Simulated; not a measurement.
# The substitutional impurity B_Al in AlN (P6_3mc) at charge 0

One charge state (0) of a substitutional impurity in AlN (P6_3mc), run in a cell of 72 host atoms with 1 Al taken out and 1 B put in.

Main program and level: unnamed code; plane-wave PAW DFT, r2SCAN and HSE06; relaxation and single points of a defect supercell.

### Step 1. Starting point

The cell holds 72 atoms: 35 Al, 36 N and 1 B. Cell: a = 9.320 Å, b = 9.320 Å, c = 9.956 Å, α = 90.0°, β = 90.0°, γ = 120.0°. It derives from AlN (space group P6_3mc). Nearest the centre at fractional (0.444, 0.556, 0.500): B34 at 0.00 Å, N11 at 1.89 Å, N43 at 1.89 Å, N35 at 1.89 Å, N40 at 1.90 Å, Al9 at 3.07 Å, Al13 at 3.07 Å, Al41 at 3.07 Å.

Structure file:

```xyz
72
Lattice="9.3196 0.0000 0.0000 -4.6598 8.0710 0.0000 0.0000 0.0000 9.9565" Properties=species:S:1:pos:R:3 pbc="T T T"
Al    1.5533    0.8968    2.4852
Al    0.0000    1.7936    4.9743
N     1.5533    0.8968    4.3848
N     0.0000    1.7936    1.8957
Al    1.5533    0.8968    7.4634
Al    0.0000    1.7936    9.9525
N     1.5533    0.8968    9.3631
N     0.0000    1.7936    6.8739
Al    0.0000    3.5871    2.4852
Al   -1.5533    4.4839    4.9743
N     0.0000    3.5871    4.3848
N    -1.5533    4.4839    1.8957
Al    0.0000    3.5871    7.4634
Al   -1.5533    4.4839    9.9525
N     0.0000    3.5871    9.3631
N    -1.5533    4.4839    6.8739
Al   -1.5533    6.2774    2.4852
Al   -3.1065    7.1742    4.9743
N    -1.5533    6.2774    4.3848
N    -3.1065    7.1742    1.8957
Al   -1.5533    6.2774    7.4634
Al   -3.1065    7.1742    9.9525
N    -1.5533    6.2774    9.3631
N    -3.1065    7.1742    6.8739
Al    4.6598    0.8968    2.4852
Al    3.1065    1.7936    4.9743
N     4.6598    0.8968    4.3848
N     3.1065    1.7936    1.8957
Al    4.6598    0.8968    7.4634
Al    3.1065    1.7936    9.9525
N     4.6598    0.8968    9.3631
N     3.1065    1.7936    6.8739
Al    3.1065    3.5871    2.4852
B     1.5533    4.4839    4.9743
N     3.1065    3.5871    4.3848
N     1.5533    4.4839    1.8957
Al    3.1065    3.5871    7.4634
Al    1.5533    4.4839    9.9525
N     3.1065    3.5871    9.3631
N     1.5533    4.4839    6.8739
Al    1.5533    6.2774    2.4852
Al    0.0000    7.1742    4.9743
N     1.5533    6.2774    4.3848
N     0.0000    7.1742    1.8957
Al    1.5533    6.2774    7.4634
Al    0.0000    7.1742    9.9525
N     1.5533    6.2774    9.3631
N     0.0000    7.1742    6.8739
Al    7.7663    0.8968    2.4852
Al    6.2130    1.7936    4.9743
N     7.7663    0.8968    4.3848
N     6.2130    1.7936    1.8957
Al    7.7663    0.8968    7.4634
Al    6.2130    1.7936    9.9525
N     7.7663    0.8968    9.3631
N     6.2130    1.7936    6.8739
Al    6.2130    3.5871    2.4852
Al    4.6598    4.4839    4.9743
N     6.2130    3.5871    4.3848
N     4.6598    4.4839    1.8957
Al    6.2130    3.5871    7.4634
Al    4.6598    4.4839    9.9525
N     6.2130    3.5871    9.3631
N     4.6598    4.4839    6.8739
Al    4.6598    6.2774    2.4852
Al    3.1065    7.1742    4.9743
N     4.6598    6.2774    4.3848
N     3.1065    7.1742    1.8957
Al    4.6598    6.2774    7.4634
Al    3.1065    7.1742    9.9525
N     4.6598    6.2774    9.3631
N     3.1065    7.1742    6.8739
```

The host's dielectric constants go in as inputs: (4.49, 4.49, 4.72) for the electrons alone, (8.15, 8.15, 9.65) with the ions, computed on the host (DFPT, PBEsol, on the r2SCAN cell), and a cell off the functional's own equilibrium shifts the ionic part.

The cell's shortest repeat is 9.3 Å.

### Step 2. Relaxation, r2SCAN

Each atom starts 0.05 Å or so off its site in a random direction: a symmetric start keeps its symmetry, and would miss off-centre moves and Jahn–Teller distortions. Forces are taken at one point at (¼, ¼, ¼).

Input file q0.relax/input.yaml:

```yaml
crystal:
  lattice:
    - [3.10652185, 3.0e-08, 0.0]
    - [-1.55326095, 2.69032682, 0.0]
    - [0.0, 0.0, 4.97823886]
  atoms:
    - { symbol: Al, position: [0.666667, 0.333333, 0.499203] }
    - { symbol: Al, position: [0.333333, 0.666667, 0.999203] }
    - { symbol: "N", position: [0.666667, 0.333333, 0.880797] }
    - { symbol: "N", position: [0.333333, 0.666667, 0.380797] }
  supercell: [3, 3, 2]
  defects: [{ substitution: { at: 33, symbol: B } }]
basis:
  ecutwfc: 500
  xc_grid: 2
hamiltonian:
  xc: r2scan
  pseudopotentials: { kind: paw, paw: { folder: soft_1 } }
kpoints:
  mp_grid: { grid: [1, 1, 1], shift: [0.25, 0.25, 0.25] }
scf:
  occupations: { method: fixed }
  max_iter: 100
output:
  forces: true
  charged_corrections:
    epsilon: [4.49, 4.49, 4.72]
    static_epsilon: [8.15, 8.15, 9.65]
    defect_position: [0.444444, 0.555556, 0.499602]
relax:
  f_tol: 0.02
  max_steps: 60
  random_displacement: { amplitude: 0.05, seed: 2511 }
checkpoint:
  write: "../q0.relax.run"
  compress: false
  write_wavefunctions: true
  write_every: 100000
```

The run is started by

```console
> dft run input.yaml --threads 8 --pin off --max-ram 18841MiB --backend cpu --events-out ev --progress --plain --runs-dir out
```

Numbers of over 12 decimals in the logs are rounded to 6 here.

Output:

```text
[... repeated set-up lines and file paths are left out, and long positions are rounded to six places ...]
Engine: dft, aarch64-unknown-linux-gnu
Pseudopotentials: kind: paw
Pseudopotential: Al, paw, valence charge 3, recommended cutoff 500 eV (meta_gga), soft_1/Al.paw
Pseudopotential: N, paw, valence charge 5, recommended cutoff 500 eV (meta_gga), soft_1/N.paw
Pseudopotential: B, paw, valence charge 3, recommended cutoff 500 eV (meta_gga), soft_1/B.paw
Functional definition: r2SCAN
  parameter k0 = 0.174
  parameter k1 = 0.065
  parameter a1 = 4.9479
  exchange = r2scan_x(k0 = k0, k1 = k1, a1 = a1)
  correlation = r2scan_c
Crystal: 72 atoms, lattice volume = 748.907 Å³
Basis set: ecut = 500 eV, 18913 PW (Γ), exchange–correlation on 144×144×150 points (8 copies of the dense FFT grid, shifted against one another)
Bands: 216, of which v1, the nominal top of the filled ones, is band 144 counted from 1 (143 counted from 0)
Symmetry: 1 space group operations
k-points: 1
Non-local potential: Al, projectors of the file, l = 0: 2, l = 1: 2, l = 2: 1
Non-local potential: N, projectors of the file, l = 0: 2, l = 1: 2, l = 2: 1
Non-local potential: B, projectors of the file, l = 0: 2, l = 1: 2, l = 2: 1
PAW form: soft (Blöchl's): semilocal exchange-correlation on the pseudo side does not see the compensation charge
PAW frozen core: Al, regenerated for the run's functional (the file was generated under x = pbe(κ = 0.804, μ = 0.219515), c = pbe(β = 0.066725))
PAW frozen core: N, regenerated for the run's functional (the file was generated under x = pbe(κ = 0.804, μ = 0.219515), c = pbe(β = 0.066725))
PAW frozen core: B, regenerated for the run's functional (the file was generated under x = pbe(κ = 0.804, μ = 0.219515), c = pbe(β = 0.066725))
PAW one-centre angular grid: Al, 302 points (default); XC on 160 Gauss nodes
PAW one-centre angular grid: N, 302 points (default); XC on 160 Gauss nodes
PAW one-centre angular grid: B, 302 points (default); XC on 223 of its mesh's 2233 points in the sphere
Initial density: superposition of atomic densities (chi_scale 0.1, normalization cell, long waves kept (reshape's long-wave potential 0.07 eV rms))
Initial wavefunctions: pseudopotential atomic-orbital guess
Functional: x = r2scan, c = r2scan; τ floored in thin density (d = 2e-4 eV/Å³)
SCF iter   1: F=—  HF=-33073.371768 eV  |F-HF|=—  |Δ(HF+E_count)|=         —  Δρ=1.34e-1  dr2=1.67e2  dr2_τ=1.92e1  ethr=3.10e-3  ⟨swp⟩=5.0  Hψ=685  notcnv=0  defer=66
preconditioner: auto → Resta (q_TF=auto, 2.327 Å⁻¹)  ε∞=3.3  [insulator: Δε(μ)=6.268 eV  Ē_g=15.215 eV  n_scr=156 (ndim 8)  ℏωp=23.0 eV  f_vac=0.000  ε∞_Penn≈3.3]
SCF iter   2: F=—  HF=-33032.588542 eV  |F-HF|=—  |Δ(HF+E_count)|=    4.08e1  Δρ=4.72e-2  dr2=1.11e1  dr2_τ=3.78e0  ethr=3.10e-3  ⟨swp⟩=4.0  Hψ=479  notcnv=0  defer=64
SCF iter   3: F=—  HF=-33036.431140 eV  |F-HF|=—  |Δ(HF+E_count)|=    3.84e0  Δρ=2.42e-2  dr2=2.84e0  dr2_τ=1.52e-1  ethr=3.10e-3  ⟨swp⟩=3.0  Hψ=307  notcnv=0  defer=69
SCF iter   4: F=—  HF=-33036.738771 eV  |F-HF|=—  |Δ(HF+E_count)|=   3.08e-1  Δρ=2.84e-3  dr2=4.96e-2  dr2_τ=7.90e-3  ethr=9.87e-4  ⟨swp⟩=3.0  Hψ=299  notcnv=0  defer=68
SCF iter   5: F=—  HF=-33036.732775 eV  |F-HF|=—  |Δ(HF+E_count)|=   6.00e-3  Δρ=9.99e-4  dr2=6.50e-3  dr2_τ=1.15e-3  ethr=1.72e-5  ⟨swp⟩=3.0  Hψ=298  notcnv=0  defer=70
SCF iter   6: F=—  HF=-33036.731851 eV  |F-HF|=—  |Δ(HF+E_count)|=   9.25e-4  Δρ=2.27e-4  dr2=4.41e-4  dr2_τ=3.46e-5  ethr=2.26e-6  ⟨swp⟩=2.0  Hψ=326  notcnv=0  defer=70
SCF iter   7: F=—  HF=-33036.731903 eV  |F-HF|=—  |Δ(HF+E_count)|=   5.23e-5  Δρ=6.31e-5  dr2=2.85e-5  dr2_τ=2.72e-6  ethr=1.53e-7  ⟨swp⟩=2.0  Hψ=263  notcnv=0  defer=70
SCF iter   8: F=-33036.731901 eV  HF=-33036.731906 eV  |F-HF|=5.01e-6  |Δ(HF+E_count)|=   2.83e-6  Δρ=3.09e-5  dr2=6.83e-6  dr2_τ=1.12e-6  ethr=3.47e-9  ⟨swp⟩=4.0  Hψ=578  notcnv=0
SCF 1 converged in 8 iterations: F = -33036.731901 eV  dr2 = 6.83e-6
  greatest PAW one-centre occupation: 0.802 electrons in one spin orbital (limit 2), on the N atom at site 26 (counted from 0), in its partial waves of l = 0
relax step   1: F+E_penalty+E_count = -33036.73190077 eV  Δ(F+E_penalty+E_count) = +0.000e0 eV  max|allowed force component| = 3.371e0 eV/Å  Δτ_max = 0.0000 Å  (8 SCF iters, dr2 threshold 1.00e-5 eV, accepted)
[... the SCF cycles and remarks between the steps are left out from here to the last step ...]
relax step   2: F+E_penalty+E_count = -33039.17842224 eV  Δ(F+E_penalty+E_count) = -2.447e0 eV  max|allowed force component| = 1.807e0 eV/Å  Δτ_max = 0.1544 Å  (6 SCF iters, dr2 threshold 1.00e-4 eV, accepted)
relax step   3: F+E_penalty+E_count = -33039.97000999 eV  Δ(F+E_penalty+E_count) = -7.916e-1 eV  max|allowed force component| = 8.937e-1 eV/Å  Δτ_max = 0.1449 Å  (6 SCF iters, dr2 threshold 1.00e-4 eV, accepted)
relax step   4: F+E_penalty+E_count = -33040.00768070 eV  Δ(F+E_penalty+E_count) = -3.767e-2 eV  max|allowed force component| = 2.955e-1 eV/Å  Δτ_max = 0.0518 Å  (4 SCF iters, dr2 threshold 1.00e-4 eV, accepted)
relax step   5: F+E_penalty+E_count = -33040.01649449 eV  Δ(F+E_penalty+E_count) = -8.814e-3 eV  max|allowed force component| = 2.746e-2 eV/Å  Δτ_max = 0.0112 Å  (4 SCF iters, dr2 threshold 9.55e-6 eV, accepted)
SCF iter   1: F=—  HF=-33040.017283 eV  |F-HF|=—  |Δ(HF+E_count)|=         —  Δρ=1.13e-4  dr2=1.54e-4  dr2_τ=3.96e-4  ethr=7.94e-7  ⟨swp⟩=4.0  Hψ=420  notcnv=0  defer=70
SCF iter   2: F=—  HF=-33040.017268 eV  |F-HF|=—  |Δ(HF+E_count)|=   1.44e-5  Δρ=6.09e-5  dr2=3.48e-5  dr2_τ=7.60e-7  ethr=5.35e-8  ⟨swp⟩=3.0  Hψ=332  notcnv=0  defer=66
SCF iter   3: F=—  HF=-33040.016741 eV  |F-HF|=—  |Δ(HF+E_count)|=   5.27e-4  Δρ=1.83e-5  dr2=2.11e-6  dr2_τ=4.87e-7  ethr=1.21e-8  ⟨swp⟩=2.0  Hψ=258  notcnv=0  defer=66
SCF iter   4: F=—  HF=-33040.016741 eV  |F-HF|=—  |Δ(HF+E_count)|=   1.43e-7  Δρ=5.74e-6  dr2=2.02e-7  dr2_τ=1.80e-8  ethr=7.31e-10  ⟨swp⟩=2.0  Hψ=294  notcnv=0  defer=66
SCF iter   5: F=-33040.016741 eV  HF=-33040.016741 eV  |F-HF|=1.51e-9  |Δ(HF+E_count)|=   6.19e-8  Δρ=1.36e-6  dr2=1.44e-8  dr2_τ=1.67e-9  ethr=3.47e-11  ⟨swp⟩=3.0  Hψ=508  notcnv=0
SCF 6 converged in 5 iterations: F = -33040.016741 eV  dr2 = 1.44e-8
relax step   6: F+E_penalty+E_count = -33040.01674133 eV  Δ(F+E_penalty+E_count) = -2.468e-4 eV  max|allowed force component| = 1.090e-2 eV/Å  Δτ_max = 0.0018 Å  (5 SCF iters, accepted)
NSCF: frozen V_eff on 1 k-points
the band table was solved once a step of the walk had ended and its energy, with any forces and stress, was formed, with the checks that follow a solve (1212 applications of the Hamiltonian). They found nothing against the state; [...]
iter 1 solved again at ethr=5.01e-12 eV; its pass at ethr=3.10e-3 eV (dr2=1.44e-8 eV) is discarded
SCF iter   1: F=—  HF=-33040.016741 eV  |F-HF|=—  |Δ(HF+E_count)|=         —  Δρ=1.36e-6  dr2=1.44e-8  dr2_τ=1.67e-9  ethr=5.01e-12  ⟨swp⟩=1.0  Hψ=602  notcnv=0
SCF iter   2: F=-33040.016741 eV  HF=-33040.016741 eV  |F-HF|=1.19e-9  |Δ(HF+E_count)|=  6.18e-10  Δρ=7.28e-7  dr2=4.22e-9  dr2_τ=2.14e-10  ethr=4.99e-12  ⟨swp⟩=3.0  Hψ=470  notcnv=0
SCF 7 converged in 2 iterations: F = -33040.016741 eV  dr2 = 4.22e-9
NSCF: frozen V_eff on 1 k-points
the band table was solved once a step of the walk had ended and its energy, with any forces and stress, was formed, with the checks that follow a solve (774 applications of the Hamiltonian). They found nothing against the state; [...]
SCF converged after 2 iterations
Free energy (F): -33040.016741 eV
Harris-Foulkes:  -33040.016741 eV  (|F-HF|=1.19e-9)
Internal energy: -33040.016741 eV  (E = F + TS)
E sigma→0 (E₀):  -33040.016741 eV
Fermi energy:    6.634579 eV
--- Per-component energies (eV) ---
  E_band       = 385.971856
  E_kinetic    = 5678.717506
  E_local      = -7638.082412  (includes V_loc(G=0)·N_el)
  E_nonlocal   = 1564.887952
  E_hartree    = 2839.235320
  E_xc         = -3455.626179
  E_vxc        = -4243.837340  (∫ρ·V_xc dr)
  E_paw        = -21380.405679  (= ΣΔE_a)
  E_vpaw       = -881.107009  (= ΣTr[D̂ρ^β])
  E_aug_tail   = 0.000440  (compensation charges beyond the density's cutoff)
  E_vtau       = 226.922145  (kinetic-family band-sum trace: ∫τ·v_τ [+ j·A + Jᵃ·Aᵃ] dr)
  E_ewald      = -10645.557129
  E_core_change = -3.186559  (= ΣΔE_core)
  E_smearing   = -0.000000  (= −TS)
  E_closure    = 0.000000  (closes the sum)
  Σ components = -33040.016741   (vs F -33040.016741, Δ=0.00e0)
--- Forces (eV/Å), atoms counted from 1 ---
  atom   1  Al    -0.00137331     0.00062365     0.00150148
  atom   2  Al    -0.00025061    -0.00062741    -0.00036872
  [... 6 atoms left out ...]
  atom   9  Al    -0.00111267     0.00049471     0.00012727
  [... 1 atom left out ...]
  atom  11  N     -0.00340045     0.00001555    -0.00338360
  [... 1 atom left out ...]
  atom  13  Al     0.00032921     0.00158459     0.00296167
  [... 19 atoms left out ...]
  atom  33  Al     0.00020013     0.00080816    -0.00115298
  atom  34  B      0.00580922    -0.00593245    -0.00129335
  atom  35  N     -0.01091935     0.00567624     0.00228168
  [... 4 atoms left out ...]
  atom  40  N      0.00048311     0.00003406     0.00365574
  atom  41  Al    -0.00010664     0.00288092     0.00229981
  [... 1 atom left out ...]
  atom  43  N     -0.00139244     0.00640367    -0.00145140
  [... 1 atom left out ...]
  atom  45  Al    -0.00056564     0.00015839     0.00105059
  [... 27 atoms left out ...]
  max |Σ_I F_I| component: 3.74e-3 eV/Å
--- Band table (eV) ---
  k-point 0: bands = ["-8.9011", "-8.6079", "-8.4745", "-8.3856", [... 208 left out ...] "17.6918", "17.7255", "17.8114", "17.9896"]
--- Relaxed structure (6 steps of the walk, 6 accepted, 0 SCFs on fresh bases) ---
  F+E_penalty+E_count = -33040.01674133 eV   max|allowed force component| = 1.090e-2 eV/Å
  atoms:
    - { symbol: Al, position: [0.222243, 0.110974, 0.249275] }
    - { symbol: Al, position: [0.116101, 0.225229, 0.499595] }
    [... 6 atoms left out ...]
    - { symbol: Al, position: [0.227651, 0.446815, 0.253267] }
    [... 1 atom left out ...]
    - { symbol: N, position: [0.246116, 0.456553, 0.446827] }
    [... 1 atom left out ...]
    - { symbol: Al, position: [0.224367, 0.445158, 0.742993] }
    [... 19 atoms left out ...]
    - { symbol: Al, position: [0.552704, 0.446793, 0.253286] }
    - { symbol: B, position: [0.444482, 0.555114, 0.503405] }
    - { symbol: N, position: [0.543396, 0.456124, 0.446897] }
    [... 4 atoms left out ...]
    - { symbol: N, position: [0.444553, 0.554982, 0.669071] }
    - { symbol: Al, position: [0.552687, 0.771842, 0.253237] }
    [... 1 atom left out ...]
    - { symbol: N, position: [0.542960, 0.753350, 0.446817] }
    [... 1 atom left out ...]
    - { symbol: Al, position: [0.554368, 0.775157, 0.743011] }
    [... 27 atoms left out ...]
```

The job ended after 43 s (8 threads of Arm Neoverse V1, shared host; peak memory 1.7 GiB; 5.2 min of CPU time).

The steps of the relaxation:

```csv
step,energy less that of the first step (eV),largest force component (eV/Å)
1,0.0000,3.3708
2,-2.4465,1.8067
3,-3.2381,0.8937
4,-3.2758,0.2955
5,-3.2846,0.0275
6,-3.2848,0.0109
```

The atoms that moved most (Å, from the sites as typed, ahead of the random displacement, the mean shift of all atoms taken out):

| atom | dx | dy | dz | length |
| --- | --- | --- | --- | --- |
| N40 | 0.003 | -0.002 | -0.208 | 0.208 |
| N35 | -0.169 | 0.097 | 0.069 | 0.207 |
| N43 | -0.004 | -0.194 | 0.068 | 0.206 |
| N11 | 0.165 | 0.101 | 0.069 | 0.205 |
| Al13 | 0.016 | 0.009 | -0.061 | 0.064 |
| Al37 | -0.015 | 0.009 | -0.061 | 0.064 |
| Al45 | 0.000 | -0.018 | -0.061 | 0.064 |
| Al9 | 0.039 | 0.022 | 0.041 | 0.061 |

The largest force component ends at 0.0109 eV/Å, within the tolerance of 0.02 eV/Å. The energy fell by 3.28 eV, counted from the randomly displaced start.

Neighbours of B34 at the end:

| atom | distance (Å) |
| --- | --- |
| N40 | 1.649 |
| N35 | 1.693 |
| N43 | 1.696 |
| N11 | 1.697 |
| Al37 | 2.973 |
| Al45 | 2.974 |
| Al13 | 2.974 |
| Al33 | 3.042 |
| Al41 | 3.044 |
| Al9 | 3.044 |
| Al58 | 3.066 |
| Al26 | 3.067 |
| Al66 | 3.067 |
| Al2 | 3.068 |
| Al42 | 3.069 |
| Al10 | 3.070 |

[end of part 1 of 2]

[Logs are printed without paths, hosts, clocks, repeated set-up lines and the standing remarks that a program may print on its own settings, such as how far it seeks lower states.]

[Hosts, paths, dates, database ids (printed as entryN), source tags and the programs' standing remarks are cut or masked in the printed files.]

[A defect's name tells the site on which it was built; relaxed atoms can leave that site.]

[For some hosts the program warned that the k-mesh of the response run may be too coarse for force constants and the static dielectric constant; such warnings are not shown here.]
